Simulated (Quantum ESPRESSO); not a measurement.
# CdSe (Cadmoselite): band edges against volume, part 2 of 3

How do the gap and the masses of CdSe (Cadmoselite) follow its volume? The cell was relaxed beforehand at this level; its volume lies 3.3 % under that of the starting entry.

Quantum ESPRESSO 7.5; DFT LDA, scalar-relativistic, plane waves, GBRV ultrasoft pseudopotentials.

So far, gap (eV): step 4 (band edges, V/V0 = 1) 0.423; step 6 (cell volume -2.0 %) 0.465; step 8 (cell volume +2.0 %) 0.383.

The database entry behind the starting cell differs from later determinations by our own check (inner coordinate of an old entry), so it need not match the best structure at ambient conditions.

### 9. Cell, V/V0 = 0.96

The cell differs from the one that the last finished run ended in (a 4.279 → 4.194 Å, b 4.279 → 4.194 Å, c 6.994 → 6.854 Å).

relax.in reads:

```
 &control
    calculation='vc-relax',
    prefix='x',
    outdir='./tmp',
    pseudo_dir='./pseudo',
    tprnfor=.true.,
    tstress=.true.,
    forc_conv_thr=1.5d-04,
    etot_conv_thr=1.0d-06,
    nstep=40,
 /
 &system
    ibrav=0,
    nat=4,
    ntyp=2,
    ecutwfc=40.0,
    ecutrho=240.0,
    occupations='smearing',
    smearing='gaussian',
    degauss=0.001,
 /
 &electrons
    conv_thr=1.0d-10,
    mixing_beta=0.7,
    electron_maxstep=100,
 /
 &ions
 /
 &cell
    press_conv_thr=0.1,
    cell_dofree='shape',
 /
ATOMIC_SPECIES
 Cd    112.4140  Cd.upf
 Se     78.9710  Se.upf
CELL_PARAMETERS angstrom
     4.193788163    0.000000000    0.000000000
    -2.096894082    3.631927087    0.000000000
     0.000000000    0.000000000    6.853808255
ATOMIC_POSITIONS crystal
 Cd     0.333333333   0.666666667   0.004846808
 Cd     0.666666667   0.333333333   0.504846808
 Se     0.333333333   0.666666667   0.380153192
 Se     0.666666667   0.333333333   0.880153192
K_POINTS automatic
 9 9 4 0 0 0
```

Launch:

```console
> OMP_NUM_THREADS=1 mpirun -n 8 pw.x -nk 8 -in relax.in > relax.out
```

The program printed:

```text
[banner, memory and clock lines left out]
Program PWSCF v.7.5

     Message from routine setup:
     using ibrav=0 with symmetry is DISCOURAGED, use correct ibrav instead

     G-vector sticks info

     bravais-lattice index     =            0
     lattice parameter (alat)  =       7.9251  a.u.
     unit-cell volume          =     704.4857 (a.u.)^3
     number of atoms/cell      =            4
     number of atomic types    =            2
[...]
Total force =     0.000116     Total SCF correction =     0.000000

     Computing stress (Cartesian axis) and pressure

     negative rho (up, down):  4.011E-02 0.000E+00
          total   stress  (Ry/bohr**3)                   (kbar)     P=       25.28
[...]
0.00000000   0.00017152   0.00000000            0.00       25.23        0.00
  -0.00000000  -0.00000000   0.00017254           -0.00       -0.00       25.38

     XML data file, charge density, pseudopotentials, collected wavefunctions
[key lines of the parts left out:]
!    total energy              =    -315.56964561 Ry
the Fermi energy is     6.0575 ev
convergence has been achieved in  22 iterations
```

It took 75 s on 8 MPI ranks of Arm Neoverse V1, shared host; peak memory 0.13 GiB; 9.9 min of CPU time.

Little changed from the start: no atom moved by 0.005 Å and no cell edge by 0.1 %.

The pressure is 2.53 GPa.

### 10. Band edges, V/V0 = 0.96

bands.in reads:

```
 &control
  verbosity = 'high'
    calculation='bands',
    prefix='x',
    outdir='./tmp',
    pseudo_dir='./pseudo',
 /
 &system
  nbnd = 28
    ibrav=0,
    nat=4,
    ntyp=2,
    ecutwfc=40.0,
    ecutrho=240.0,
    occupations='smearing',
    smearing='gaussian',
    degauss=0.001,
 /
 &electrons
  diago_full_acc = .true.
  diago_thr_init = 1.0d-9
    conv_thr=1.0d-10,
    mixing_beta=0.7,
    electron_maxstep=100,
 /
  ATOMIC_SPECIES
 Cd    112.4140  Cd.upf
 Se     78.9710  Se.upf
CELL_PARAMETERS angstrom
     4.192607688    0.000000000    0.000000000
    -2.096303844    3.630904766    0.000000000
     0.000000000    0.000000000    6.857668329
ATOMIC_POSITIONS crystal
 Cd     0.333333333   0.666666667   0.004996154
 Cd     0.666666667   0.333333333   0.504996154
 Se     0.333333333   0.666666667   0.380003846
 Se     0.666666667   0.333333333   0.880003846
K_POINTS crystal
 106
   0.000000000  0.000000000  0.000000000 1
   0.005338194 -0.002669097  0.000000000 1
   0.000000000  0.004623012  0.000000000 1
   0.000000000  0.000000000  0.008731455 1
   0.003774673  0.001381626  0.000000000 1
   0.003774673 -0.005156299  0.000000000 1
   0.003774673 -0.001887337  0.006174071 1
   0.003774673 -0.001887337 -0.006174071 1
      [... 98 more points cut here ...]
```

Launch:

```console
> OMP_NUM_THREADS=1 mpirun -n 8 pw.x -nk 8 -in bands.in > bands.out
```

The program printed:

```text
[banner, memory and clock lines left out]
Program PWSCF v.7.5

     Atomic positions and unit cell read from directory:
     ./tmp/x.save/
     Atomic positions from file used, from input discarded

     Message from routine setup:
     using ibrav=0 with symmetry is DISCOURAGED, use correct ibrav instead

     G-vector sticks info

     bravais-lattice index     =            0
     lattice parameter (alat)  =       7.9251  a.u.
     unit-cell volume          =     704.4857 (a.u.)^3
     number of atoms/cell      =            4
     number of atomic types    =            2
[...]
12.9486  13.6724  15.2133  15.3957

          k =-0.0000 0.0053 0.0000 (  3003 PWs)   bands (ev):

[...]
12.9486  13.6724  15.2133  15.3957

          k =-0.0000-0.0000 0.0053 (  3003 PWs)   bands (ev):

[...]
12.9476  13.6718  15.2162  15.3971

     [... levels at further points cut ...]
          k = 0.0116-0.0116-0.0116 (  3001 PWs)   bands (ev):

[...]
-1.8070  -1.7273  -1.7269  -1.4177   0.9998   5.0672   5.0768   5.8702
     5.9535   5.9816   6.5515   8.0392  11.6683  11.6823  11.9354  12.9390
    12.9513  13.6633  15.1892  15.3928

     XML data file, pseudopotentials, collected wavefunctions
```

It took 23 s on 8 MPI ranks; peak memory 0.13 GiB; 3.1 min of CPU time.

Principal masses from central differences at 0.008 and 0.03 1/Å; none where several bands meet, where no mass tensor could be fitted or where the gap at the point is too small for a parabola; 0.04 and 0.08 1/Å away from Γ, extrapolated to zero step, since the plane-wave count jumps with k. Band extrema:

| band | point | k1 | k2 | k3 | valleys in the zone | degeneracy | E - E_VBM (eV) | direct gap there (eV) | m1 (m_e) | m2 (m_e) | m3 (m_e) | DOS mass of one valley (m_e) | conductivity mass (m_e) | non-parabolicity (1/eV) |
| --- | --- | --- | --- | --- | --- | --- | --- | --- | --- | --- | --- | --- | --- | --- |
| conduction | Γ | 0 | 0 | 0 | 1 | 1 | 0.5051 | 0.5051 | 0.0498 | 0.0498 | 0.0498 | 0.0498 | 0.0498 | 1.8 |
| valence | Γ | 0 | 0 | 0 | 1 | 2 | 0 | 0.5051 | - | - | - | - | - | - |

The gap is 0.505 eV, +82 meV against the first member of the series.

### 11. Cell, V/V0 = 1.04

The cell differs from the one that the last finished run ended in (a 4.193 → 4.307 Å, b 4.193 → 4.307 Å, c 6.858 → 7.039 Å).

Changes to relax.in since step 9:

```diff
@@ -36,5 +36,5 @@
 CELL_PARAMETERS angstrom
-     4.193788163    0.000000000    0.000000000
-    -2.096894082    3.631927087    0.000000000
-     0.000000000    0.000000000    6.853808255
+     4.307188298    0.000000000    0.000000000
+    -2.153594149    3.730134485    0.000000000
+     0.000000000    0.000000000    7.039135399
 ATOMIC_POSITIONS crystal
```

Launch:

```console
> OMP_NUM_THREADS=1 mpirun -n 8 pw.x -nk 8 -in relax.in > relax.out
```

The program printed:

```text
[banner, memory and clock lines left out]
Program PWSCF v.7.5

     Message from routine setup:
     using ibrav=0 with symmetry is DISCOURAGED, use correct ibrav instead

     G-vector sticks info

     bravais-lattice index     =            0
     lattice parameter (alat)  =       8.1394  a.u.
     unit-cell volume          =     763.1928 (a.u.)^3
     number of atoms/cell      =            4
     number of atomic types    =            2
[...]
Total force =     0.000257     Total SCF correction =     0.000000

     Computing stress (Cartesian axis) and pressure

     negative rho (up, down):  4.411E-02 0.000E+00
          total   stress  (Ry/bohr**3)                   (kbar)     P=      -21.59
[...]
-0.00000000  -0.00014646  -0.00000000           -0.00      -21.55       -0.00
   0.00000000   0.00000000  -0.00014731            0.00        0.00      -21.67

     XML data file, charge density, pseudopotentials, collected wavefunctions
[key lines of the parts left out:]
!    total energy              =    -315.57062155 Ry
the Fermi energy is     5.0985 ev
convergence has been achieved in  16 iterations
```

Wall time 38 s (8 MPI ranks); peak memory 0.13 GiB.

The pressure is -2.16 GPa.

### 12. Band edges, V/V0 = 1.04

bands.in reads:

```
 &control
  verbosity = 'high'
    calculation='bands',
    prefix='x',
    outdir='./tmp',
    pseudo_dir='./pseudo',
 /
 &system
  nbnd = 28
    ibrav=0,
    nat=4,
    ntyp=2,
    ecutwfc=40.0,
    ecutrho=240.0,
    occupations='smearing',
    smearing='gaussian',
    degauss=0.001,
 /
 &electrons
  diago_full_acc = .true.
  diago_thr_init = 1.0d-9
    conv_thr=1.0d-10,
    mixing_beta=0.7,
    electron_maxstep=100,
 /
  ATOMIC_SPECIES
 Cd    112.4140  Cd.upf
 Se     78.9710  Se.upf
CELL_PARAMETERS angstrom
     4.307216017    0.000000000    0.000000000
    -2.153608009    3.730158490    0.000000000
     0.000000000    0.000000000    7.039044799
ATOMIC_POSITIONS crystal
 Cd     0.333333333   0.666666667   0.004814965
 Cd     0.666666667   0.333333333   0.504814965
 Se     0.333333333   0.666666667   0.380185035
 Se     0.666666667   0.333333333   0.880185035
K_POINTS crystal
 106
   0.000000000  0.000000000  0.000000000 1
   0.005484118 -0.002742059  0.000000000 1
   0.000000000  0.004749385  0.000000000 1
   0.000000000  0.000000000  0.008962390 1
   0.003877857  0.001419394  0.000000000 1
   0.003877857 -0.005297251  0.000000000 1
   0.003877857 -0.001938928  0.006337367 1
   0.003877857 -0.001938928 -0.006337367 1
      [... 98 more points cut here ...]
```

Launch:

```console
> OMP_NUM_THREADS=1 mpirun -n 8 pw.x -nk 8 -in bands.in > bands.out
```

The program printed:

```text
[banner, memory and clock lines left out]
Program PWSCF v.7.5

     Atomic positions and unit cell read from directory:
     ./tmp/x.save/

     Message from routine setup:
     using ibrav=0 with symmetry is DISCOURAGED, use correct ibrav instead

     G-vector sticks info

     bravais-lattice index     =            0
     lattice parameter (alat)  =       8.1394  a.u.
     unit-cell volume          =     763.1928 (a.u.)^3
     number of atoms/cell      =            4
     number of atomic types    =            2
     number of electrons       =        36.00
[...]
11.8321  12.3606  14.0006  14.2783

          k =-0.0000 0.0055-0.0000 (  3285 PWs)   bands (ev):

[...]
11.8322  12.3606  14.0006  14.2784

          k = 0.0000 0.0000 0.0055 (  3285 PWs)   bands (ev):

[...]
11.8312  12.3600  14.0007  14.2799

     [... levels at further points cut ...]
          k = 0.0119-0.0119-0.0119 (  3289 PWs)   bands (ev):

[...]
-2.6062  -2.5432  -2.5429  -2.2884   0.4710   4.1556   4.1650   4.8355
     4.9188   4.9459   5.3692   6.9243  10.6411  10.6547  10.9111  11.8228
    11.8345  12.3522  13.9985  14.2745

     XML data file, pseudopotentials, collected wavefunctions
```

The job ended after 32 s (8 MPI ranks; peak memory 0.13 GiB; 4.2 min of CPU time).

Principal masses from central differences at 0.008 and 0.03 1/Å; none where several bands meet, where no mass tensor could be fitted or where the gap at the point is too small for a parabola; 0.04 and 0.08 1/Å away from Γ, extrapolated to zero step, since the plane-wave count jumps with k. Band extrema:

| band | point | k1 | k2 | k3 | valleys in the zone | degeneracy | E - E_VBM (eV) | direct gap there (eV) | m1 (m_e) | m2 (m_e) | m3 (m_e) | DOS mass of one valley (m_e) | conductivity mass (m_e) | non-parabolicity (1/eV) |
| --- | --- | --- | --- | --- | --- | --- | --- | --- | --- | --- | --- | --- | --- | --- |
| conduction | Γ | 0 | 0 | 0 | 1 | 1 | 0.3432 | 0.3432 | 0.0367 | 0.0367 | 0.0377 | 0.037 | 0.037 | 2.5 |
| valence | Γ | 0 | 0 | 0 | 1 | 2 | 0 | 0.3432 | - | - | - | - | - | - |

The gap is 0.343 eV, -80 meV against the first member of the series.

### 13. Cell, V/V0 = 1.06

The cell differs from the one that the last finished run ended in (a 4.307 → 4.335 Å, b 4.307 → 4.335 Å, c 7.039 → 7.084 Å).

Changes to relax.in since step 11:

```diff
@@ -36,5 +36,5 @@
 CELL_PARAMETERS angstrom
-     4.307188298    0.000000000    0.000000000
-    -2.153594149    3.730134485    0.000000000
-     0.000000000    0.000000000    7.039135399
+     4.334623359    0.000000000    0.000000000
+    -2.167311679    3.753893944    0.000000000
+     0.000000000    0.000000000    7.083971866
 ATOMIC_POSITIONS crystal
```

Launch:

```console
> OMP_NUM_THREADS=1 mpirun -n 8 pw.x -nk 8 -in relax.in > relax.out
```

The program printed:

```text
[banner, memory and clock lines left out]
Program PWSCF v.7.5

     Message from routine setup:
     using ibrav=0 with symmetry is DISCOURAGED, use correct ibrav instead

     G-vector sticks info

     bravais-lattice index     =            0
     lattice parameter (alat)  =       8.1913  a.u.
     unit-cell volume          =     777.8696 (a.u.)^3
     number of atoms/cell      =            4
     number of atomic types    =            2
[...]
Total force =     0.000026     Total SCF correction =     0.000003

     Computing stress (Cartesian axis) and pressure

     negative rho (up, down):  4.423E-02 0.000E+00
          total   stress  (Ry/bohr**3)                   (kbar)     P=      -30.32
[...]
0.00000000  -0.00020602  -0.00000000            0.00      -30.31       -0.00
  -0.00000000  -0.00000000  -0.00020631           -0.00       -0.00      -30.35

     XML data file, charge density, pseudopotentials, collected wavefunctions
[key lines of the parts left out:]
!    total energy              =    -315.56824360 Ry
the Fermi energy is     4.8799 ev
convergence has been achieved in  16 iterations
```

The job ended after 79 s (8 MPI ranks; peak memory 0.14 GiB; 11 min of CPU time).

The pressure is -3.03 GPa.

### 14. Band edges, V/V0 = 1.06

bands.in reads:

```
 &control
  verbosity = 'high'
    calculation='bands',
    prefix='x',
    outdir='./tmp',
    pseudo_dir='./pseudo',
 /
 &system
  nbnd = 28
    ibrav=0,
    nat=4,
    ntyp=2,
    ecutwfc=40.0,
    ecutrho=240.0,
    occupations='smearing',
    smearing='gaussian',
    degauss=0.001,
 /
 &electrons
  diago_full_acc = .true.
  diago_thr_init = 1.0d-9
    conv_thr=1.0d-10,
    mixing_beta=0.7,
    electron_maxstep=100,
 /
  ATOMIC_SPECIES
 Cd    112.4140  Cd.upf
 Se     78.9710  Se.upf
CELL_PARAMETERS angstrom
     4.335938031    0.000000000    0.000000000
    -2.167969015    3.755032483    0.000000000
     0.000000000    0.000000000    7.079676746
ATOMIC_POSITIONS crystal
 Cd     0.333333333   0.666666667   0.004632624
 Cd     0.666666667   0.333333333   0.504632624
 Se     0.333333333   0.666666667   0.380367376
 Se     0.666666667   0.333333333   0.880367376
K_POINTS crystal
 106
   0.000000000  0.000000000  0.000000000 1
   0.005520688 -0.002760344  0.000000000 1
   0.000000000  0.004781056  0.000000000 1
   0.000000000  0.000000000  0.009014124 1
   0.003903716  0.001428859  0.000000000 1
   0.003903716 -0.005332575  0.000000000 1
   0.003903716 -0.001951858  0.006373948 1
   0.003903716 -0.001951858 -0.006373948 1
      [... 98 more points cut here ...]
```

Launch:

```console
> OMP_NUM_THREADS=1 mpirun -n 8 pw.x -nk 8 -in bands.in > bands.out
```

The program printed:

```text
[banner, memory and clock lines left out]
Program PWSCF v.7.5

     Atomic positions and unit cell read from directory:
     ./tmp/x.save/
     Atomic positions from file used, from input discarded

     Message from routine setup:
     using ibrav=0 with symmetry is DISCOURAGED, use correct ibrav instead

     G-vector sticks info

     bravais-lattice index     =            0
     lattice parameter (alat)  =       8.1913  a.u.
     unit-cell volume          =     777.8696 (a.u.)^3
     number of atoms/cell      =            4
     number of atomic types    =            2
[...]
11.5752  12.0640  13.7159  14.0232

          k =-0.0000 0.0055 0.0000 (  3357 PWs)   bands (ev):

[...]
11.5752  12.0640  13.7159  14.0232

          k = 0.0000 0.0000 0.0055 (  3357 PWs)   bands (ev):

[...]
11.5743  12.0633  13.7156  14.0253

     [... levels at further points cut ...]
          k = 0.0119-0.0119-0.0119 (  3353 PWs)   bands (ev):

[...]
-2.7910  -2.7312  -2.7309  -2.4877   0.3553   3.9499   3.9591   4.6030
     4.6878   4.7130   5.1043   6.6657  10.4051  10.4187  10.6827  11.5659
    11.5777  12.0557  13.7175  14.0153

     XML data file, pseudopotentials, collected wavefunctions
```

It took 32 s on 8 MPI ranks; peak memory 0.14 GiB; 4.3 min of CPU time.

Principal masses from central differences at 0.008 and 0.03 1/Å; none where several bands meet, where no mass tensor could be fitted or where the gap at the point is too small for a parabola; 0.04 and 0.08 1/Å away from Γ, extrapolated to zero step, since the plane-wave count jumps with k. Band extrema:

| band | point | k1 | k2 | k3 | valleys in the zone | degeneracy | E - E_VBM (eV) | direct gap there (eV) | m1 (m_e) | m2 (m_e) | m3 (m_e) | DOS mass of one valley (m_e) | conductivity mass (m_e) | non-parabolicity (1/eV) |
| --- | --- | --- | --- | --- | --- | --- | --- | --- | --- | --- | --- | --- | --- | --- |
| conduction | Γ | 0 | 0 | 0 | 1 | 1 | 0.3063 | 0.3063 | 0.0335 | 0.0335 | 0.0345 | 0.0339 | 0.0339 | 2.8 |
| valence | Γ | 0 | 0 | 0 | 1 | 2 | 0 | 0.3063 | - | - | - | - | - | - |

The gap is 0.306 eV, -117 meV against the first member of the series.

### 15. Cell, V/V0 = 0.91

The cell differs from the one that the last finished run ended in (a 4.336 → 4.120 Å, b 4.336 → 4.120 Å, c 7.080 → 6.733 Å).

Changes to relax.in since step 13:

```diff
@@ -36,5 +36,5 @@
 CELL_PARAMETERS angstrom
-     4.334623359    0.000000000    0.000000000
-    -2.167311679    3.753893944    0.000000000
-     0.000000000    0.000000000    7.083971866
+     4.119677403    0.000000000    0.000000000
+    -2.059838702    3.567745287    0.000000000
+     0.000000000    0.000000000    6.732690803
 ATOMIC_POSITIONS crystal
```

Launch:

```console
> OMP_NUM_THREADS=1 mpirun -n 8 pw.x -nk 8 -in relax.in > relax.out
```

The program printed:

```text
[banner, memory and clock lines left out]
Program PWSCF v.7.5

     Message from routine setup:
     using ibrav=0 with symmetry is DISCOURAGED, use correct ibrav instead

     G-vector sticks info

     bravais-lattice index     =            0
     lattice parameter (alat)  =       7.7851  a.u.
     unit-cell volume          =     667.7937 (a.u.)^3
     number of atoms/cell      =            4
     number of atomic types    =            2
[...]
Total force =     0.000111     Total SCF correction =     0.000000

     Computing stress (Cartesian axis) and pressure

     negative rho (up, down):  4.055E-02 0.000E+00
          total   stress  (Ry/bohr**3)                   (kbar)     P=       67.47
[...]
0.00000000   0.00045809  -0.00000000            0.00       67.39       -0.00
  -0.00000000  -0.00000000   0.00045981           -0.00       -0.00       67.64

     XML data file, charge density, pseudopotentials, collected wavefunctions
[key lines of the parts left out:]
!    total energy              =    -315.55770420 Ry
the Fermi energy is     7.0677 ev
convergence has been achieved in  14 iterations
```

Wall time 68 s (8 MPI ranks); peak memory 0.14 GiB; 9 min of CPU time.

The pressure is 6.75 GPa.

(Part 2 of 3 ends here.)

[Launcher and loader lines and one remark on files are left out of these logs.]

[Logs are printed without paths, hosts, clocks, repeated set-up lines and the standing remarks that a program may print on its own settings, such as how far it seeks lower states.]

[Hosts, paths, dates, database ids (printed as entryN), source tags and the programs' standing remarks are cut or masked in the printed files.]
